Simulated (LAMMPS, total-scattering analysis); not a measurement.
# Reading the total scattering of a disordered sample

The sample: 22SiO2-56B2O3-15Al2O3-5TiO2-2MgO (mol %) (Si 5.0, B 25.6, Al 6.6, Ti 1.2, Mg 0.5, O 61.1 atom %) at 2000 K, zero pressure, ρ₀ = 0.0859 Å⁻³. The data come from classical molecular dynamics (LAMMPS) with the Buckingham and Coulomb pair potential of Guillot and Sator (Geochim. Cosmochim. Acta 71, 1249 (2007)) with the boron terms of Wang et al. (J. Non-Cryst. Solids 498, 294 (2018)). The average runs over 8.0 ps of 602 atoms. It is a slowly flowing liquid; how it was made: 602 atoms placed at random at 2.17 g/cm^3, melted at 3300 K for 8 ps, cooled at 200 K/ps. Whether this temperature lies above the real melting point isn't tested here; fast cooling can keep a melt undercooled.

The totals are in Faber–Ziman form. Below 4 Å⁻¹ the partials are summed on the cell's own reciprocal vectors (from 0.33 Å⁻¹) and folded with a Gaussian of σ = 0.07 Å⁻¹; above it they are transforms of g(r) out to 9.5 Å, tapered over the last 40 %. X-rays take neutral-atom form factors, neutrons coherent lengths (Si 4.15071, B 6.65, Al 3.449, Ti -3.37, Mg 5.375, O 5.8037 fm). Boron is taken as ¹¹B. G(r) = 4πrρ₀[g(r) − 1] carries the resolution of a Lorch-windowed transform up to 18 Å⁻¹. The patterns are simulated, not measured. Fixed charges and pair terms alone; boron coordination follows the fit for borosilicates.

```tsv
Q (Å⁻¹)	X-ray	neutron
0.6	0.08	0.12
0.9	0.17	0.19
1.2	0.28	0.34
1.5	0.54	0.71
1.8	1.02	1.20
2.1	1.11	1.45
2.4	0.71	0.93
2.7	0.62	0.74
3.0	0.83	0.71
3.3	0.85	0.64
3.6	0.93	0.70
3.9	0.99	0.77
4.2	1.03	0.82
4.5	1.09	0.92
4.8	1.15	1.07
5.1	1.20	1.28
5.4	1.19	1.42
5.7	1.07	1.33
6.0	0.96	1.14
6.3	0.91	0.99
6.6	0.90	0.91
6.9	0.91	0.87
7.2	0.91	0.86
7.5	0.94	0.85
7.8	0.99	0.88
8.1	1.04	0.93
8.4	1.06	0.98
8.7	1.04	1.01
9.0	1.02	1.02
9.3	1.00	1.04
9.6	0.99	1.05
9.9	1.00	1.07
10.2	1.01	1.08
10.5	1.02	1.08
10.8	1.03	1.05
11.1	1.03	1.02
11.4	1.01	0.98
11.7	0.98	0.94
12.0	0.97	0.92
```

G(r):

X-ray, r (Å) and value: 1.0 -1.15, 1.1 -1.30, 1.2 -0.99, 1.3 -0.27, 1.4 0.43, 1.5 0.77, 1.6 0.75, 1.7 0.59, 1.8 0.27, 1.9 -0.26, 2.0 -0.87, 2.1 -1.25, 2.2 -1.14, 2.3 -0.66, 2.4 -0.16, 2.5 0.01, 2.6 -0.14, 2.7 -0.29, 2.8 -0.27, 2.9 -0.18, 3.0 -0.15, 3.1 -0.17, 3.2 -0.18, 3.3 -0.16, 3.4 -0.10, 3.5 0.03, 3.6 0.21, 3.7 0.37, 3.8 0.49, 3.9 0.55, 4.0 0.53, 4.1 0.42, 4.2 0.27, 4.3 0.15, 4.4 0.09, 4.5 0.09, 4.6 0.11, 4.7 0.14, 4.8 0.12, 4.9 0.06, 5.0 -0.03, 5.1 -0.10, 5.2 -0.16, 5.3 -0.22, 5.4 -0.26, 5.5 -0.28, 5.6 -0.26, 5.7 -0.22, 5.8 -0.17, 5.9 -0.13, 6.0 -0.10

neutron, r (Å) and value: 1.0 -1.16, 1.1 -1.16, 1.2 -0.20, 1.3 1.48, 1.4 2.56, 1.5 2.12, 1.6 0.60, 1.7 -0.68, 1.8 -1.25, 1.9 -1.57, 2.0 -1.90, 2.1 -1.99, 2.2 -1.54, 2.3 -0.74, 2.4 -0.03, 2.5 0.29, 2.6 0.21, 2.7 0.00, 2.8 -0.15, 2.9 -0.25, 3.0 -0.33, 3.1 -0.37, 3.2 -0.29, 3.3 -0.13, 3.4 0.10, 3.5 0.37, 3.6 0.63, 3.7 0.80, 3.8 0.80, 3.9 0.67, 4.0 0.44, 4.1 0.20, 4.2 0.02, 4.3 -0.06, 4.4 -0.06, 4.5 0.00, 4.6 0.09, 4.7 0.15, 4.8 0.15, 4.9 0.10, 5.0 0.01, 5.1 -0.09, 5.2 -0.17, 5.3 -0.24, 5.4 -0.28, 5.5 -0.29, 5.6 -0.27, 5.7 -0.23, 5.8 -0.18, 5.9 -0.12, 6.0 -0.07

Q: Assign the low-r maxima. Which coordination numbers can be read off, and what are they?

Each pair enters with the weight ci cj fi fj (2 − δij)/⟨f⟩², taking f = Z for X-rays at Q = 0: O–O 0.37 / 0.39; B–O 0.19 / 0.38; Al–O 0.13 / 0.05; Si–O 0.11 / 0.05; B–B 0.03 / 0.09; Ti–O 0.04 / -0.01; B–Al 0.03 / 0.02; Si–B 0.03 / 0.02 (X-ray / neutron).

| radiation | maximum (Å) | G (Å⁻²) | pairs that make it (share of the curvature of G, each pair at the same resolution) |
| --- | --- | --- | --- |
| X-ray | 1.54 | 0.79 | Si–O 55 %, B–O 44 %, merged with Al–O at 1.75 Å, share not resolved |
| X-ray | 2.49 | 0.01 | O–O 97 % |
| X-ray | 3.93 | 0.55 | Si–O 49 %, Al–O 20 %, B–O 17 % |
| neutron | 1.42 | 2.64 | B–O 100 % |
| neutron | 2.52 | 0.30 | O–O 99 % |
| neutron | 3.75 | 0.82 | B–O 93 % |

The first shell (B–O, 1.40 Å) shares its range with Si–O (1.64 Å) and Al–O (1.75 Å), so its area is a weighted sum. The maxima can be assigned, but 2 totals can't separate 21 partials, so the counts below come from the model itself.

From the coordinates:

| pair | first peak (Å) | g there | first minimum (Å) | g there | neighbours |
| --- | --- | --- | --- | --- | --- |
| B–O | 1.40 | 15.5 | 2.04 | 0.06 | 3.1 O per B, 1.3 B per O |
| Si–O | 1.64 | 10.5 | 2.08 | 0.11 | 4.0 O per Si, 0.3 Si per O |
| Al–O | 1.75 | 5.6 | 2.62 | 0.33 | 4.4 O per Al, 0.5 Al per O |
| Ti–O | 1.95 | 5.4 | 2.74 | 0.31 | 5.3 O per Ti, 0.1 Ti per O |
| O–O | 2.44 | 3.0 | 3.68 | 0.76 | 10.1 |
| B–B | 2.72 | 3.0 | 3.10 | 0.52 | 2.0 |
| Si–B | 2.89 | 3.4 | 3.40 | 0.48 | 3.5 B per Si, 0.7 Si per B |
| B–Al | 3.03 | 2.3 | 3.48 | 0.65 | 1.1 Al per B, 4.1 B per Al |
| Si–Al | 3.06 | 2.2 | 3.80 | 0.56 | 1.0 Al per Si, 0.8 Si per Al |
| Si–Si | 3.11 | 2.0 | 3.66 | 0.44 | 0.4 |

Bonded neighbours (only these pairs count: cutoffs Si–O 2.08 Å, B–O 2.04 Å, Al–O 2.62 Å, Ti–O 2.74 Å): Si: 3 4.2 %, 4 96 %; B: 3 90 %, 4 9.9 %; Al: 3 1.2 %, 4 56 %, 5 39 %, 6 4.4 %; Ti: 4 11 %, 5 32 %, 6 54 %, 7 3.6 %; O: 1 0.8 %, 2 78 %, 3 20 %, 4 0.7 %. For Al–O and Ti–O g doesn't fall to zero at the cutoff, so those shares hang on where it is put. Bridging oxygens per network former of four or fewer bonds: Si: Q3 13 %, Q4 87 %; B: Q1 0.8 %, Q2 11 %, Q3 79 %, Q4 9.1 %; Al: Q3 3.3 %, Q4 97 %. Oxygen by network formers bound (Si, B, P, Ge and Al count): one 6.5 %, two 77 %, three or more 17 %. O–Si–O peak at 106°, O–B–O peak at 118° and O–Al–O peak at 104°. These counts come from 4 frames.

Anions around each cation, with the position of the first peak: Ti 5.3 (Ti–O 1.95 Å, to 2.74 Å), Al 4.4 (Al–O 1.75 Å, to 2.62 Å), Si 4.0 (Si–O 1.64 Å, to 2.08 Å) and B 3.1 (B–O 1.40 Å, to 2.04 Å). The weights that differ most between the probes (X-ray, neutron): B–O 0.19 and 0.38, Al–O 0.13 and 0.05 and B–B 0.03 and 0.09.

Run time: 5.5 min on 1 thread of Intel Xeon Platinum 8259CL at 2.50GHz (Skylake/Cascade Lake), shared host (LAMMPS, dynamics of 63139 steps in all, Mg3Ti7Al40Si30B154O368, 602 atoms).

[Logs are printed without paths, hosts, clocks, repeated set-up lines and the standing remarks that a program may print on its own settings, such as how far it seeks lower states.]
